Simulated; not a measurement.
# Optical response of a layer of HfS2 (model structure)

A sheet has no bulk dielectric constant, so the results for HfS2 (model structure) are given per area. The structure is a model built here, which may or may not match a known phase.

Calculated with an electronic-structure code; DFT, PBE, plane-wave PAW, default files, scalar-relativistic, independent-particle optical response without local fields.

**1. Set-up**

The cell holds 3 atoms: 1 Hf and 2 S. Cell: a = 3.551 Å, b = 3.551 Å, c = 29.611 Å, α = 90.0°, β = 90.0°, γ = 120.0°. All Ti replaced by Hf in a single layer of TiS2. Vacuum lies along c. The height across the vacuum is the one that the program set for its solve, not the one typed.

As a file:

```cif
data_structure
_symmetry_space_group_name_H-M 'P 1'
_symmetry_Int_Tables_number 1
_cell_length_a 3.5507
_cell_length_b 3.5507
_cell_length_c 29.6109
_cell_angle_alpha 90.000
_cell_angle_beta 90.000
_cell_angle_gamma 120.000
_cell_volume 323.31
loop_
_atom_site_label
_atom_site_type_symbol
_atom_site_fract_x
_atom_site_fract_y
_atom_site_fract_z
_atom_site_occupancy
Hf1 Hf 0.00000 0.00000 0.31757 1
S2 S 0.66667 0.33333 0.36656 1
S3 S 0.33333 0.66667 0.26844 1
```

**2. Relaxation**

Spectra hang on bond lengths, so the cell is first brought to its minimum.

This step: DFT, PBE, plane-wave PAW, default files, scalar-relativistic, relaxation.

input.yaml

```yaml
crystal:
  lattice:
    - [3.55073497, 0.0, 0.0]
    - [-1.77536749, 3.07502668, 0.0]
    - [0.0, 0.0, 18.80316428]
  atoms:
    - { symbol: Hf, position: [0.0, 0.0, 0.50009571] }
    - { symbol: S, position: [0.66666667, 0.33333333, 0.57725939] }
    - { symbol: S, position: [0.33333333, 0.66666667, 0.42274061] }
  periodic: [true, true, false]
kpoints:
  mp_grid: { grid: [9, 9, 1] }
scf:
  occupations: { method: fermi_dirac, width: 0.05 }
hamiltonian:
  xc: pbe
  pseudopotentials: { kind: paw }
output:
  forces: true
  stress: true
relax:
  f_tol: 0.02
  max_steps: 50
  cell: {}
```

Command:

```sh
> dft run input.yaml --threads 4 --pin off --max-ram 8192MiB --backend cpu --events-out ev --progress --plain --runs-dir out
```

Numbers of over 12 decimals in the logs are rounded to 6 here.

The program printed:

```text
Warning: crystal.periodic: the lattice vector that does not repeat stood 0.000° off the slab's normal, 18.803 Å along it as the deck builds it. The run solves the slab on a vector along the normal, 29.611 Å long, with every atom where it was (on the deck's vector they left 15.90 Å outside them, and the widest stretch free of ions among them is 1.45 Å). A fractional position that the run reports is one of the run's ce [...]
crystal.periodic: the lattice vector that does not repeat stood 0.000° off the slab's normal, 18.803 Å along it as the deck builds it. The run solves the slab on a vector along the normal, 29.611 Å long, with every atom where it was (on the deck's vector they left 15.90 Å outside them, and the widest stretch free of ions among them is 1.45 Å). A fractional position that the run reports is one of the run's cell, which [...]
Engine: dft, aarch64-unknown-linux-gnu
Pseudopotentials: kind: paw
Pseudopotential: Hf, paw, valence charge 26, recommended cutoff 420 eV (normal), Hf.paw
Pseudopotential: S, paw, valence charge 6, recommended cutoff 420 eV (normal), S.paw
Functional definition: PBE
  parameter kappa = 0.804
  parameter beta = 0.066725
  exchange = pbe_x(kappa = kappa, mu = beta*pi^2/3)
  correlation = pbe_c(beta = beta)
Crystal: 3 atoms, lattice volume = 323.310 Å³
Basis set: ecut = 420 eV, 6273 PW (Γ), exchange–correlation on 48×48×400 points (8 copies of the dense FFT grid, shifted against one another)
Bands: 23, of which v1, the nominal top of the filled ones, is band 19 counted from 1 (18 counted from 0)
Symmetry: 6 space group operations
Space group: P3m1 (ITA 156), of the structure as read, at distance tolerance 6.9e-5 Å
k-points: 12 of 81 (time reversal used)
Non-local potential: Hf, projectors of the file, l = 0: 3, l = 1: 2, l = 2: 2, l = 3: 3
Non-local potential: S, projectors of the file, l = 0: 2, l = 1: 2, l = 2: 2
PAW form: soft (Blöchl's): semilocal exchange-correlation on the pseudo side does not see the compensation charge
PAW one-centre angular grid: Hf, 590 points (default); XC on 64 Gauss nodes
PAW one-centre angular grid: S, 110 points (default); XC on 64 Gauss nodes
Initial density: superposition of atomic densities (neutral atoms: chi_scale 0, normalization atom), corrected by the library's trained network
Initial wavefunctions: pseudopotential atomic-orbital guess
Functional: x = pbe(κ = 0.804, μ = 0.219515), c = pbe(β = 0.066725)
SCF iter   1: F=—  HF=-17530.130176 eV  |F-HF|=—  |Δ(HF+E_count)|=         —  Δρ=7.22e-4  dr2=2.97e-3  ethr=1.77e-3  ⟨swp⟩=12.8  Hψ=2061  notcnv=0
preconditioner: auto → none  [insulator: Δε(μ)=1.072 eV  Ē_g=11.775 eV  σ=0.050 eV  W_gap=1.00  n_scr=16 (ndim 8)  ℏωp=11.3 eV  f_vac=0.782  D(μ)=0.00/eV (n_scr^D=0)  ε∞_Penn≈1.9]
SCF iter   2: F=—  HF=-17530.130462 eV  |F-HF|=—  |Δ(HF+E_count)|=   2.87e-4  Δρ=5.38e-4  dr2=2.60e-3  ethr=7.82e-6  ⟨swp⟩=3.8  Hψ=972  notcnv=0
SCF iter   3: F=—  HF=-17530.130109 eV  |F-HF|=—  |Δ(HF+E_count)|=   3.53e-4  Δρ=2.68e-4  dr2=2.20e-4  ethr=6.85e-6  ⟨swp⟩=2.8  Hψ=373  notcnv=0
SCF iter   4: F=—  HF=-17530.130460 eV  |F-HF|=—  |Δ(HF+E_count)|=   3.51e-4  Δρ=1.33e-4  dr2=2.47e-4  ethr=5.79e-7  ⟨swp⟩=3.1  Hψ=476  notcnv=0
SCF iter   5: F=—  HF=-17530.130562 eV  |F-HF|=—  |Δ(HF+E_count)|=   1.02e-4  Δρ=9.23e-5  dr2=1.98e-4  ethr=5.79e-7  ⟨swp⟩=2.7  Hψ=375  notcnv=0
SCF iter   6: F=—  HF=-17530.130592 eV  |F-HF|=—  |Δ(HF+E_count)|=   3.00e-5  Δρ=5.15e-5  dr2=5.83e-5  ethr=5.21e-7  ⟨swp⟩=1.7  Hψ=319  notcnv=0
SCF iter   7: F=—  HF=-17530.130541 eV  |F-HF|=—  |Δ(HF+E_count)|=   5.12e-5  Δρ=9.14e-6  dr2=3.35e-7  ethr=1.53e-7  ⟨swp⟩=2.8  Hψ=390  notcnv=0
SCF iter   8: F=—  HF=-17530.130543 eV  |F-HF|=—  |Δ(HF+E_count)|=   2.29e-6  Δρ=6.41e-6  dr2=2.81e-7  ethr=2.63e-10  ⟨swp⟩=8.0  Hψ=1632  notcnv=0
SCF iter   9: F=—  HF=-17530.130543 eV  |F-HF|=—  |Δ(HF+E_count)|=   2.18e-7  Δρ=5.65e-6  dr2=1.09e-7  ethr=7.39e-10  ⟨swp⟩=2.0  Hψ=504  notcnv=0
SCF iter  10: F=-17530.130543 eV  HF=-17530.130543 eV  |F-HF|=6.76e-8  |Δ(HF+E_count)|=   6.64e-8  Δρ=2.88e-6  dr2=2.38e-8  ethr=2.63e-10  ⟨swp⟩=6.0  Hψ=1281  notcnv=0
SCF 1 converged in 10 iterations: F = -17530.130543 eV  dr2 = 2.38e-8
  greatest PAW one-centre occupation: 0.999 electrons in one spin orbital (limit 2), on the Hf atom at site 0 (counted from 0), in its partial waves of l = 0
relax step   1: F+E_penalty+E_count = -17530.13054304 eV  Δ(F+E_penalty+E_count) = +0.000e0 eV  max|allowed force component| = 5.179e-1 eV/Å  Δτ_max = 0.0000 Å  P = +4.115 N/m  Ω = 323.310 Å³  fix = [c, alpha, beta]  reactions: c +0.000 N/m  (10 SCF iters, dr2 threshold 1.00e-7 eV, accepted)
Crystal: 3 atoms, lattice volume = 340.798 Å³
Basis set: ecut = 420 eV, 6543 PW (Γ), exchange–correlation on 48×48×400 points (8 copies of the dense FFT grid, shifted against one another)
Initial density: handed on by an earlier stage of this run
Initial wavefunctions: those handed on with the density
iter 1 solved again at ethr=1.77e-4 eV; its pass at ethr=3.10e-3 eV (dr2=6.74e-2 eV) is discarded
SCF iter   1: F=—  HF=-17530.214873 eV  |F-HF|=—  |Δ(HF+E_count)|=         —  Δρ=2.06e-3  dr2=6.95e-2  ethr=1.77e-4  ⟨swp⟩=2.4  Hψ=2203  notcnv=0
preconditioner: auto → none  [insulator: Δε(μ)=1.301 eV  Ē_g=11.658 eV  σ=0.050 eV  W_gap=1.00  n_scr=16 (ndim 8)  ℏωp=11.0 eV  f_vac=0.782  D(μ)=0.00/eV (n_scr^D=0)  ε∞_Penn≈1.9]
SCF iter   2: F=—  HF=-17530.218268 eV  |F-HF|=—  |Δ(HF+E_count)|=   3.40e-3  Δρ=2.49e-3  dr2=9.10e-2  ethr=1.77e-4  ⟨swp⟩=4.4  Hψ=635  notcnv=0
SCF iter   3: F=—  HF=-17530.199608 eV  |F-HF|=—  |Δ(HF+E_count)|=   1.87e-2  Δρ=4.11e-4  dr2=1.02e-3  ethr=1.77e-4  ⟨swp⟩=3.0  Hψ=474  notcnv=0
SCF iter   4: F=—  HF=-17530.200275 eV  |F-HF|=—  |Δ(HF+E_count)|=   6.68e-4  Δρ=4.15e-4  dr2=5.49e-3  ethr=2.68e-6  ⟨swp⟩=3.7  Hψ=699  notcnv=0
SCF iter   5: F=—  HF=-17530.199666 eV  |F-HF|=—  |Δ(HF+E_count)|=   6.09e-4  Δρ=1.36e-4  dr2=1.32e-4  ethr=2.68e-6  ⟨swp⟩=3.4  Hψ=474  notcnv=0
SCF iter   6: F=—  HF=-17530.199636 eV  |F-HF|=—  |Δ(HF+E_count)|=   3.03e-5  Δρ=3.91e-5  dr2=5.16e-6  ethr=3.46e-7  ⟨swp⟩=3.4  Hψ=608  notcnv=0
SCF iter   7: F=—  HF=-17530.199634 eV  |F-HF|=—  |Δ(HF+E_count)|=   1.89e-6  Δρ=1.83e-5  dr2=5.23e-7  ethr=1.36e-8  ⟨swp⟩=2.6  Hψ=595  notcnv=0
SCF iter   8: F=-17530.199634 eV  HF=-17530.199634 eV  |F-HF|=4.24e-8  |Δ(HF+E_count)|=   1.93e-7  Δρ=6.13e-6  dr2=7.21e-8  ethr=7.89e-10  ⟨swp⟩=6.9  Hψ=1435  notcnv=0
SCF 2 converged in 8 iterations: F = -17530.199634 eV  dr2 = 7.21e-8
relax step   2: F+E_penalty+E_count = -17530.19963394 eV  Δ(F+E_penalty+E_count) = -6.909e-2 eV  max|allowed force component| = 2.354e-1 eV/Å  Δτ_max = 0.0171 Å  P = -0.355 N/m  Ω = 340.798 Å³  energy of the carried Pulay correction = -5.255e-4 eV  fix = [c, alpha, beta]  reactions: c -0.000 N/m  (8 SCF iters, dr2 threshold 3.00e-7 eV, accepted)
Crystal: 3 atoms, lattice volume = 344.974 Å³
Basis set: ecut = 420 eV, 6687 PW (Γ), exchange–correlation on 48×48×400 points (8 copies of the dense FFT grid, shifted against one another)
iter 1 solved again at ethr=1.59e-5 eV; its pass at ethr=3.10e-3 eV (dr2=6.03e-3 eV) is discarded
SCF iter   1: F=—  HF=-17530.203242 eV  |F-HF|=—  |Δ(HF+E_count)|=         —  Δρ=8.82e-4  dr2=6.44e-3  ethr=1.59e-5  ⟨swp⟩=3.0  Hψ=2160  notcnv=0
preconditioner: auto → none  [insulator: Δε(μ)=1.383 eV  Ē_g=11.673 eV  σ=0.050 eV  W_gap=1.00  n_scr=16 (ndim 8)  ℏωp=11.0 eV  f_vac=0.784  D(μ)=0.00/eV (n_scr^D=0)  ε∞_Penn≈1.9]
SCF iter   2: F=—  HF=-17530.202992 eV  |F-HF|=—  |Δ(HF+E_count)|=   2.49e-4  Δρ=6.73e-4  dr2=5.79e-3  ethr=1.59e-5  ⟨swp⟩=3.1  Hψ=586  notcnv=0
SCF iter   3: F=—  HF=-17530.201765 eV  |F-HF|=—  |Δ(HF+E_count)|=   1.23e-3  Δρ=2.71e-4  dr2=2.69e-4  ethr=1.52e-5  ⟨swp⟩=2.5  Hψ=375  notcnv=0
SCF iter   4: F=—  HF=-17530.201858 eV  |F-HF|=—  |Δ(HF+E_count)|=   9.24e-5  Δρ=1.38e-4  dr2=5.10e-4  ethr=7.07e-7  ⟨swp⟩=3.5  Hψ=641  notcnv=0
SCF iter   5: F=—  HF=-17530.201797 eV  |F-HF|=—  |Δ(HF+E_count)|=   6.10e-5  Δρ=5.40e-5  dr2=1.14e-5  ethr=7.07e-7  ⟨swp⟩=2.3  Hψ=341  notcnv=0
SCF iter   6: F=—  HF=-17530.201798 eV  |F-HF|=—  |Δ(HF+E_count)|=   1.42e-6  Δρ=2.99e-5  dr2=3.82e-6  ethr=2.99e-8  ⟨swp⟩=3.2  Hψ=655  notcnv=0
SCF iter   7: F=—  HF=-17530.201795 eV  |F-HF|=—  |Δ(HF+E_count)|=   3.24e-6  Δρ=9.63e-6  dr2=3.69e-7  ethr=1.01e-8  ⟨swp⟩=2.8  Hψ=577  notcnv=0
SCF iter   8: F=-17530.201795 eV  HF=-17530.201795 eV  |F-HF|=1.33e-8  |Δ(HF+E_count)|=   3.58e-7  Δρ=1.43e-6  dr2=8.48e-9  ethr=7.89e-10  ⟨swp⟩=6.8  Hψ=1469  notcnv=0
SCF 3 converged in 8 iterations: F = -17530.201795 eV  dr2 = 8.48e-9
relax step   3: F+E_penalty+E_count = -17530.20179471 eV  Δ(F+E_penalty+E_count) = -2.161e-3 eV  max|allowed force component| = 1.204e-1 eV/Å  Δτ_max = 0.0406 Å  P = -0.128 N/m  Ω = 344.974 Å³  energy of the carried Pulay correction = -6.469e-4 eV  fix = [c, alpha, beta]  reactions: c -0.000 N/m  (8 SCF iters, dr2 threshold 3.00e-7 eV, accepted)
[...]
relax step   4: F+E_penalty+E_count = -17530.20440914 eV  Δ(F+E_penalty+E_count) = -2.614e-3 eV  max|allowed force component| = 1.038e-3 eV/Å  Δτ_max = 0.0173 Å  P = -0.025 N/m  Ω = 342.137 Å³  energy of the carried Pulay correction = -5.646e-4 eV  fix = [c, alpha, beta]  reactions: c -0.000 N/m  (7 SCF iters, dr2 threshold 3.00e-7 eV, accepted)
Basis set: ecut = 420 eV, 6567 PW (Γ), exchange–correlation on 50×50×400 points (8 copies of the dense FFT grid, shifted against one another)
Initial wavefunctions: pseudopotential atomic-orbital guess (no wavefunctions were taken with the density)
iter 1 solved again at ethr=4.78e-8 eV; its pass at ethr=3.10e-3 eV (dr2=1.82e-5 eV) is discarded
SCF iter   1: F=—  HF=-17530.205025 eV  |F-HF|=—  |Δ(HF+E_count)|=         —  Δρ=2.60e-5  dr2=3.13e-7  ethr=4.78e-8  ⟨swp⟩=6.2  Hψ=3523  notcnv=0
preconditioner: auto → none  [insulator: Δε(μ)=1.329 eV  Ē_g=11.673 eV  σ=0.050 eV  W_gap=1.00  n_scr=16 (ndim 8)  ℏωp=11.0 eV  f_vac=0.782  D(μ)=0.00/eV (n_scr^D=0)  ε∞_Penn≈1.9]
SCF iter   2: F=—  HF=-17530.205000 eV  |F-HF|=—  |Δ(HF+E_count)|=   2.50e-5  Δρ=1.56e-5  dr2=3.95e-7  ethr=8.23e-10  ⟨swp⟩=3.7  Hψ=763  notcnv=0
SCF iter   3: F=—  HF=-17530.205001 eV  |F-HF|=—  |Δ(HF+E_count)|=   1.32e-6  Δρ=8.58e-6  dr2=2.37e-7  ethr=8.23e-10  ⟨swp⟩=2.7  Hψ=560  notcnv=0
SCF iter   4: F=—  HF=-17530.205002 eV  |F-HF|=—  |Δ(HF+E_count)|=   7.66e-7  Δρ=5.51e-6  dr2=3.11e-7  ethr=6.24e-10  ⟨swp⟩=2.9  Hψ=484  notcnv=0
SCF iter   5: F=—  HF=-17530.205002 eV  |F-HF|=—  |Δ(HF+E_count)|=   2.84e-7  Δρ=3.42e-6  dr2=3.92e-8  ethr=6.24e-10  ⟨swp⟩=2.2  Hψ=345  notcnv=0
SCF iter   6: F=—  HF=-17530.205002 eV  |F-HF|=—  |Δ(HF+E_count)|=   1.97e-7  Δρ=1.88e-6  dr2=7.04e-9  ethr=1.03e-10  ⟨swp⟩=3.2  Hψ=486  notcnv=0
SCF iter   7: F=—  HF=-17530.205002 eV  |F-HF|=—  |Δ(HF+E_count)|=   1.25e-7  Δρ=5.60e-7  dr2=3.94e-10  ethr=1.85e-11  ⟨swp⟩=3.2  Hψ=592  notcnv=0
SCF iter   8: F=-17530.205002 eV  HF=-17530.205002 eV  |F-HF|=1.57e-9  |Δ(HF+E_count)|=   2.73e-8  Δρ=8.87e-8  dr2=1.03e-11  ethr=1.00e-12  ⟨swp⟩=8.5  Hψ=2242  notcnv=0
SCF 5 converged in 8 iterations: F = -17530.205002 eV  dr2 = 1.03e-11
relax step   5: F+E_penalty+E_count = -17530.20500235 eV  Δ(F+E_penalty+E_count) = -5.932e-4 eV  max|allowed force component| = 1.359e-3 eV/Å  Δτ_max = 0.0000 Å  P = -0.023 N/m  Ω = 342.137 Å³  fix = [c, alpha, beta]  reactions: c -0.000 N/m  stress off target by 2.27e-2 N/m on what of the cell is left free  SCF on the basis re-selected at this cell (its energy is not comparable with the rows above)  (8 SCF iters)
basis re-selected at this cell: Δ(F+E_penalty+E_count) = -5.932e-4 eV, ΔP = +0.002 N/m vs the last step (what re-selecting the basis moved, of the pressure what is left beyond the Pulay correction that the steps carried, after the strain that the cell walked since its last selection, with what the two solves' SCF thresholds leave and, on support functions, any second-order correction that the steps lacked; it is no measure of the basis error at this ecutwfc). The dense FFT grid was sized anew with the basis: this SCF ran on 25×25×200 points, the steps before it on 24×24×200, so part of this shift can come from that change (see relax.cell in the input reference). [rest of the remark cut]
SCF converged after 8 iterations
Free energy (F): -17530.205002 eV
Harris-Foulkes:  -17530.205002 eV  (|F-HF|=1.57e-9)
Internal energy: -17530.205002 eV  (E = F + TS)
E sigma→0 (E₀):  -17530.205002 eV
Entropy (-TS):   -0.000000 eV (-0.000 meV/atom)
Fermi energy:    -5.771116 eV
--- Per-component energies (eV) ---
  E_band       = -791.535196
  E_kinetic    = 632.987425
  E_local      = -77705.444915  (includes V_loc(G=0)·N_el)
  E_nonlocal   = -1187.012936
  E_hartree    = 38246.167397
  E_xc         = -493.544677
  E_vxc        = -440.016686  (∫ρ·V_xc dr)
  E_paw        = -8127.190150  (= ΣΔE_a)
  E_vpaw       = 1415.617102  (= ΣTr[D̂ρ^β])
  E_aug_tail   = 0.000002  (compensation charges beyond the density's cutoff)
  E_ewald      = 31103.832851
  E_smearing   = -0.000000  (= −TS)
  E_closure    = -0.000000  (closes the sum)
  Σ components = -17530.205002   (vs F -17530.205002, Δ=0.00e0)
--- Forces (eV/Å), atoms counted from 1 ---
  atom   1  Hf     0.00000000    -0.00000000     0.00061094
  atom   2  S      0.00000000    -0.00000000    -0.00135866
  atom   3  S      0.00000000     0.00000000     0.00074873
  max |Σ_I F_I| component: 1.01e-6 eV/Å
--- 2D stress c σ (N/m, compression-positive) ---
       -0.022740      -0.000000       0.000000
        0.000000      -0.022740      -0.000000
        0.000000      -0.000000      -0.000000
  P = ½ c Tr σ = -0.0227 N/m
--- Relaxed structure (4 steps of the walk, 4 accepted, 1 SCFs on fresh bases) ---
  F+E_penalty+E_count = -17530.20500235 eV   max|allowed force component| = 1.359e-3 eV/Å   (the final SCF, on the basis selected at the relaxed cell)
  cell:  # Å, volume = 342.1374 Å³
    - [3.652660, 2.969616639268079e-9, 0]
    - [-1.826330, 3.163296, 0]
    - [0, 0, 29.610884]
  atoms:
    - { symbol: Hf, position: [0, 0, 0.317524] }
    - { symbol: S, position: [0.666667, 0.333333, 0.366358] }
    - { symbol: S, position: [0.333333, 0.666667, 0.268692] }
```

Elapsed: 10 s, on 4 threads of Arm Neoverse V2, shared host; peak memory 0.58 GiB.

With the open boundary the program solves in a cell lengthened to 29.6 Å along the normal; volumes below are of that cell.

Step by step:

```tsv
step	energy less that of the first step (eV)	largest force component (eV/Å)	volume (Å³)
1	0.0000	0.5179	323.31
2	-0.0691	0.2354	340.80
3	-0.0713	0.1204	344.97
4	-0.0739	0.0010	342.14
5*	-0.0745	0.0014	342.14
```

Relaxation steps marked * repeat the geometry before them on a plane-wave basis chosen anew for their cell, so energy and pressure can jump there.

Forces are held to the 6 operations that the run works with; a distortion that breaks them can't arise in this run.

```tsv
cell as run	before	after	change
a (Å)	3.551	3.653	+2.9 %
b (Å)	3.551	3.653	+2.9 %
```

The relaxed structure:

```xyz
3
Lattice="3.6527 0.0000 0.0000 -1.8263 3.1633 0.0000 0.0000 0.0000 29.6109" Properties=species:S:1:pos:R:3
Hf    0.0000    0.0000    9.4022
S     1.8263    1.0544   10.8482
S     0.0000    2.1089    7.9562
```

The relaxation ends with a largest force component of 0.0014 eV/Å.

(Continued in part 2 of 2.)

[Logs are printed without paths, hosts, clocks, repeated set-up lines and the standing remarks that a program may print on its own settings, such as how far it seeks lower states.]

[Hosts, paths, dates, database ids (printed as entryN), source tags and the programs' standing remarks are cut or masked in the printed files.]
